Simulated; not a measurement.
# The substitutional impurity S_Br in KBr (Fm-3m) at charge −1, part 2 of 2

How does the lattice of KBr (Fm-3m) respond to S_Br at charge −1, and which states lie at the filling edge? The model is a cell of 64 host atoms with 1 Br taken out and 1 S put in.

Plane-wave PAW DFT, PBE; relaxation and single points of a defect supercell at fixed charge in a uniform background.

So far: The structure; Relaxation, PBE.

## Step 3: Single point

Level of this step: plane-wave PAW DFT, PBE; single point of a charged defect supercell on the structure relaxed with PBE; PAW set soft_1.

This run also reports how far each state near the gap is spread.

File qm1.point/input.yaml:

```yaml
crystal:
  checkpoint: "../qm1.relax_smeared.run"
  host: checkpoint
total_charge: -1
basis:
  ecutwfc: 420
  xc_grid: 2
hamiltonian:
  xc: pbe
  pseudopotentials: { kind: paw, paw: { folder: soft_1 } }
kpoints:
  mp_grid: { grid: [1, 1, 1] }
scf:
  occupations: { method: fermi_dirac, width: 0.01 }
  max_iter: 60
output:
  forces: true
  eigenvalues: true
  charged_corrections:
    epsilon: 2.5
    static_epsilon: 5.66
    defect_position: [0.25, 0.5, 0.5]
  eigenstates: { localisation: true }
  populations: true
  band_densities: [{ bands: [v1, v1] }, { bands: [c1, c1] }]
  write_density: true
  write_potential: true
  volumetric_format: npy
checkpoint:
  read: "../qm1.relax_smeared.run"
  write: "../qm1.point.run"
  compress: false
  write_wavefunctions: false
  write_every: 100000
```

Run with:

```bash
$ dft run input.yaml --threads 4 --pin off --max-ram 7536MiB --backend cpu --events-out ev --progress --plain --runs-dir out
```

Numbers of over 12 decimals in the logs are rounded to 6 here.

The program printed:

```text
[...]
crystal.checkpoint: the structure is that of <dir>, a `relax` run, at its step 5: its result, under pbe at a charge of -1 e; 64 atoms read, 0 with a starting moment; crystal.structure_sha256 for this input is
[...]
Crystal: 64 atoms, lattice volume = 2407.021 Å³
Basis set: ecut = 420 eV, 47089 PW (Γ), exchange–correlation on 180×180×180 points (8 copies of the dense FFT grid, shifted against one another)
Bands: 320, of which v1, the nominal top of the filled ones, is band 256 counted from 1 (255 counted from 0)
Symmetry: 1 space group operations
[...]
k-points: 1
[...]
SCF iter   1: F=—  HF=-136497.901484 eV  |F-HF|=—  |Δ(HF+E_count)|=         —  Δρ=9.55e-7  dr2=1.76e-8  ethr=1.09e-11  ⟨swp⟩=5.0  Hψ=788  notcnv=0
[...]
SCF iter   2: F=-136497.901484 eV  HF=-136497.901484 eV  |F-HF|=1.15e-8  |Δ(HF+E_count)|=   2.56e-8  Δρ=4.84e-7  dr2=3.00e-9  ethr=3.44e-12  ⟨swp⟩=7.0  Hψ=1655  notcnv=0
SCF 1 converged in 2 iterations: F = -136497.901484 eV  dr2 = 3.00e-9
[...]
SCF converged after 2 iterations
Free energy (F): -136497.901484 eV
[...]
Internal energy: -136497.901484 eV  (E = F + TS)
E sigma→0 (E₀):  -136497.901484 eV
Fermi energy:    4.008450 eV
[...]
--- Forces (eV/Å), atoms counted from 1 ---
  atom   1  K     -0.00100175     0.00026491     0.00014131
  atom   2  K      0.00084292     0.00084073     0.00081309
  [... 9 atoms left out ...]
  atom  12  K     -0.00009164     0.00269243    -0.00033963
  [... 3 atoms left out ...]
  atom  16  Br    -0.00008997     0.00263075    -0.00207318
  [... 2 atoms left out ...]
  atom  19  K      0.00014125    -0.00005128     0.00184371
  [... 5 atoms left out ...]
  atom  25  K      0.00303646    -0.00008566    -0.00000223
  [... 1 atom left out ...]
  atom  27  K      0.00010310     0.00024018    -0.00314162
  atom  28  K      0.00001754    -0.00281320    -0.00021925
  atom  29  Br     0.00280657    -0.00010967    -0.00266404
  [... 1 atom left out ...]
  atom  31  S     -0.00120504    -0.00022657     0.00257542
  atom  32  Br    -0.00012557    -0.00286650    -0.00266517
  [... 24 atoms left out ...]
  atom  57  K     -0.00249567    -0.00004977    -0.00042561
  [... 7 atoms left out ...]
  max |Σ_I F_I| component: 1.09e-5 eV/Å
--- Charged-cell corrections in eV (Makov–Payne, q = -1.000 e, ε = 2.500 of the electrons, 5.660 with the ions) ---
[...]
E_corr1          = +0.609715  (monopole, q²α_M/2εL)
  F Makov-Payne    = n/a  (the rows are of the electrons' constant alone; dft place-levels tells what screens the charge)
[...]
--- Band table (eV) ---
[...]
--- Löwdin populations: 64 sites ---
  site symbol       q [e]
     0      K      8.2667
     1      K      8.2641
  [... 9 atoms left out ...]
    11      K      8.2788
  [... 3 atoms left out ...]
    15     Br      7.6877
  [... 2 atoms left out ...]
    18      K      8.2788
  [... 5 atoms left out ...]
    24      K      8.2788
  [... 1 atom left out ...]
    26      K      8.2788
    27      K      8.2788
    28     Br      7.6877
  [... 1 atom left out ...]
    30      S      7.2942
    31     Br      7.6877
  [... 24 atoms left out ...]
    56      K      8.2788
  [... 7 atoms left out ...]
  spilling = 0.003448 (of n_electrons = 512.000000)
--- Band densities, each state counted as filled ---
  window                                       electrons  max residual (eV)  cut levels
  bands: [v1, v1]                               2.000000             1.0e-9           1
  bands: [c1, c1]                               2.000000             2.6e-5           0
```

Run time: 13 s. Hardware: 4 threads of Arm Neoverse V2, shared host; peak memory 2.3 GiB; 50 s of CPU time.

States next to the filling edge at the first k-point, on the run's own zero (eigenstates.tsv). The participation number counts the atoms that a state is spread over, of 64; bands count from 0.

```
spin  band  energy (eV)  occupation  participation  largest share on  share
both   250        0.730        2.00           17.0              Br15   0.16
both   251        0.730        2.00           16.1              Br63   0.19
both   252        0.730        2.00           16.9              Br23   0.17
both   253        2.957        2.00            1.5               S31   0.81
both   254        2.957        2.00            1.5               S31   0.81
both   255        2.957        2.00            1.5               S31   0.81
both   256        5.049        0.00           62.4                K1   0.02
both   257        6.457        0.00           34.9               K10   0.08
both   258        6.457        0.00           36.1               K18   0.07
both   259        6.457        0.00           36.4                K2   0.06
both   260        6.474        0.00           37.5               K17   0.05
```

Under PBE at the zone centre alone, the highest filled state is spread over 2 of 64 atoms, and the lowest empty one, 2.09 eV above it, is spread over 62 of 64 atoms.

Valence electrons by atom (Löwdin), nearest atoms first, with the excess over far atoms of the same element, which can also hold differences between inequivalent host sites (the log counts sites from 0):

```
atom  distance from the centre (Å)  electrons  excess
 S31                          0.00      7.294       -
 K27                          3.09      8.279   0.012
 K25                          3.09      8.279   0.012
 K12                          3.09      8.279   0.012
 K28                          3.09      8.279   0.012
 K57                          3.09      8.279   0.012
 K19                          3.09      8.279   0.012
Br16                          4.80      7.688  -0.001
```

Smooth density of the highest filled band in the ac plane at fractional y = 0.500, through the centre, with atoms of K and Br and S within 0.45 Å of it.

Ten even steps from '0' (0.00 Å⁻³) to '9' (0.21 Å⁻³), each cell a mean:
```
00000000000000000000000000000000000000
00000000000000000000000000000000000000
00000000000000000000000000000000000000
00000000000000000000000000000000000000
00000000000000000000000000000000000000
00000000000000000000000000000000000000
00000000000000000000000000000000000000
00000000000000000000000000000000000000
00000000000000000000000000000000000000
00000001222210000000000000000000000000
00000124788631000000000000000000000000
00000138946962000000000000000000000000
00000137978952000000000000000000000000
00000013566421000000000000000000000000
00000001111100000000000000000000000000
00000000000000000000000000000000000000
00000000000000000000000000000000000000
00000000000000000000000000000000000000
00000000000000000000000000000000000000
00000000000000000000000000000000000000
00000000000000000000000000000000000000
00000000000000000000000000000000000000
00000000000000000000000000000000000000
00000000000000000000000000000000000000
```
Columns run along a (13.4 Å), rows up along c (13.4 Å). Atoms in or near the plane, at fractional coordinates: K at (0.00, 0.00), K at (0.25, 0.27), Br at (0.00, 0.25), Br at (0.25, 0.00), K at (0.02, 0.50), K at (0.25, 0.73), Br at (0.00, 0.75), S at (0.25, 0.50), K at (0.50, 0.00), K at (0.75, 0.25), Br at (0.50, 0.25), Br at (0.75, 0.00), K at (0.48, 0.50), K at (0.75, 0.75) and more.

Smooth density of the lowest empty band in the ac plane at fractional y = 0.500, through the centre, with atoms of K and Br and S within 0.45 Å of it.

Values in units of 1e-3 Å⁻³, 13 rows by 16 columns, each cell a mean:
```
0.9 0.6 0.4 0.9 1.2 0.3 0.7 0.7 0.9 0.7 0.4 1.1 1.4 0.4 0.8 0.6
0.4 0.8 0.9 0.5 0.5 0.8 0.9 0.5 0.4 0.8 1.0 0.6 0.5 0.9 0.9 0.5
1.2 0.3 0.8 0.5 0.6 0.7 0.4 0.9 1.4 0.3 0.7 0.6 0.8 0.6 0.3 1.2
1.2 0.3 0.5 0.8 1.3 0.4 0.3 1.0 1.4 0.3 0.5 1.0 1.4 0.4 0.3 1.4
0.3 0.6 0.6 0.2 0.1 0.5 0.6 0.4 0.4 0.7 0.9 0.6 0.5 0.9 0.8 0.4
0.4 0.4 0.2 0.4 0.5 0.2 0.4 0.4 0.5 0.8 0.5 0.5 0.7 0.4 0.8 0.5
1.6 0.2 0.1 1.1 1.3 0.2 0.1 1.2 1.2 0.5 0.3 1.5 1.7 0.3 0.6 0.7
0.4 0.5 0.3 0.2 0.3 0.2 0.5 0.4 0.5 0.9 0.6 0.4 0.4 0.5 0.9 0.6
0.3 0.5 0.6 0.2 0.2 0.5 0.6 0.3 0.3 0.6 0.9 0.5 0.5 0.9 0.7 0.3
1.4 0.2 0.5 0.9 1.4 0.4 0.3 1.2 1.7 0.4 0.4 1.2 1.7 0.4 0.2 1.6
0.9 0.4 0.8 0.5 0.4 0.8 0.5 0.6 1.1 0.4 0.8 0.5 0.6 0.8 0.4 0.9
0.4 0.9 0.8 0.4 0.3 0.7 0.9 0.5 0.4 0.9 0.9 0.5 0.4 0.8 1.0 0.5
1.3 0.5 0.3 1.2 1.4 0.3 0.6 0.9 1.2 0.6 0.4 1.4 1.6 0.3 0.7 0.8
```
Columns run along a (13.4 Å), rows up along c (13.4 Å). Atoms in or near the plane, at fractional coordinates: K at (0.00, 0.00), K at (0.25, 0.27), Br at (0.00, 0.25), Br at (0.25, 0.00), K at (0.02, 0.50), K at (0.25, 0.73), Br at (0.00, 0.75), S at (0.25, 0.50), K at (0.50, 0.00), K at (0.75, 0.25), Br at (0.50, 0.25), Br at (0.75, 0.00), K at (0.48, 0.50), K at (0.75, 0.75) and more.

Electrostatic potential energy in the ac plane at fractional y = 0.500, through the centre, with atoms of K and Br and S within 0.45 Å of it. With pseudopotentials it is smooth inside the atoms' cores, unlike the true potential.

Ten even steps from '0' (-54 eV) to '9' (7 eV), each cell a mean:
```
23689996200489998522379999620048999852
77899999877899999877899999987789999987
99999999999999999999999999999999999999
99999999999999999999999999999999999999
36899999878899999743589999875679999974
01699997423589998300048998631147999720
02799986211479998510269999632258999841
78999998645789999987899999877789999987
99999999999999999999999999999999999999
99999999999999999999999999999999999999
55789999766899998656899999864579999987
11379997343489985212589999610027999973
22479997433599986323689999620048999974
77899999988999998777899999987789999998
99999999999999999999999999999999999999
99999999888999999999999999999999999999
57999997433589999865689999865578999975
01699986211479998400058998621147999720
02699998544689998400159999742258999730
67999999989999999876799999987789999986
99999999999999999999999999999999999999
99999999999999999999999999999999999999
56899998645799998755689999864579999976
12589996100279997411368999510027999842
```
Columns run along a (13.4 Å; values clipped at the 3rd and 97th percentile), rows up along c (13.4 Å). Atoms in or near the plane, at fractional coordinates: K at (0.00, 0.00), K at (0.25, 0.27), Br at (0.00, 0.25), Br at (0.25, 0.00), K at (0.02, 0.50), K at (0.25, 0.73), Br at (0.00, 0.75), S at (0.25, 0.50), K at (0.50, 0.00), K at (0.75, 0.25), Br at (0.50, 0.25), Br at (0.75, 0.00), K at (0.48, 0.50), K at (0.75, 0.75) and more.

From the caveats of place-levels on the PBE run of this state at the zone centre alone, each cut to its opening words:

- charge −1: how wide its charge is, is not read beside other atoms or cores, and a band state would take no correction
- charge −1: its only k-point is the zone centre, where a defect's energies can be off by tenths of an eV or more

## Step 4: What came out

```json
{
 "charge": "−1",
 "total moment": "none, the run has no spin polarisation",
 "energy gained in the first finished relaxation of this state as set up": "0.62 eV, from the randomly displaced start",
 "largest displacement from the ideal sites": "0.26 Å",
 "neighbours of S31": "K 3.09, K 3.09, K 3.09, K 3.09, K 3.09, K 3.09 Å",
 "move of S31 off its site": "0.00 Å",
 "highest filled state at the first k-point": "spread over 2 of 64 atoms",
 "lowest empty state at the first k-point": "2.09 eV above it, spread over 62 of 64 atoms"
}
```

In words: At charge −1 the cell relaxes by 0.62 eV from its start (a figure that depends in part on that start) in its first finished relaxation; after the last one (PBE) atoms stand up to 0.26 Å from the ideal sites; at the first k-point the highest filled state is spread over 2 of 64 atoms and the lowest empty one lies 2.09 eV above it. place-levels (PBE) holds charge −1 at 0 μB. The energy fell by 0.623 eV from the randomly displaced start; against the sites as typed, K27 ends farthest off, by 0.26 Å, once the mean shift is taken out. Limits: sampling at the zone centre alone can move energies of charged and open-shell states by tenths of an eV or more in cells of this size; PBE makes the gap too small and tends to spread out bound carriers.

[Logs are printed without paths, hosts, clocks, repeated set-up lines and the standing remarks that a program may print on its own settings, such as how far it seeks lower states.]

[Hosts, paths, dates, database ids (printed as entryN), source tags and the programs' standing remarks are cut or masked in the printed files.]

[A defect's name tells the site on which it was built; relaxed atoms can leave that site.]

[For some hosts the program warned that the k-mesh of the response run may be too coarse for force constants and the static dielectric constant; such warnings are not shown here.]
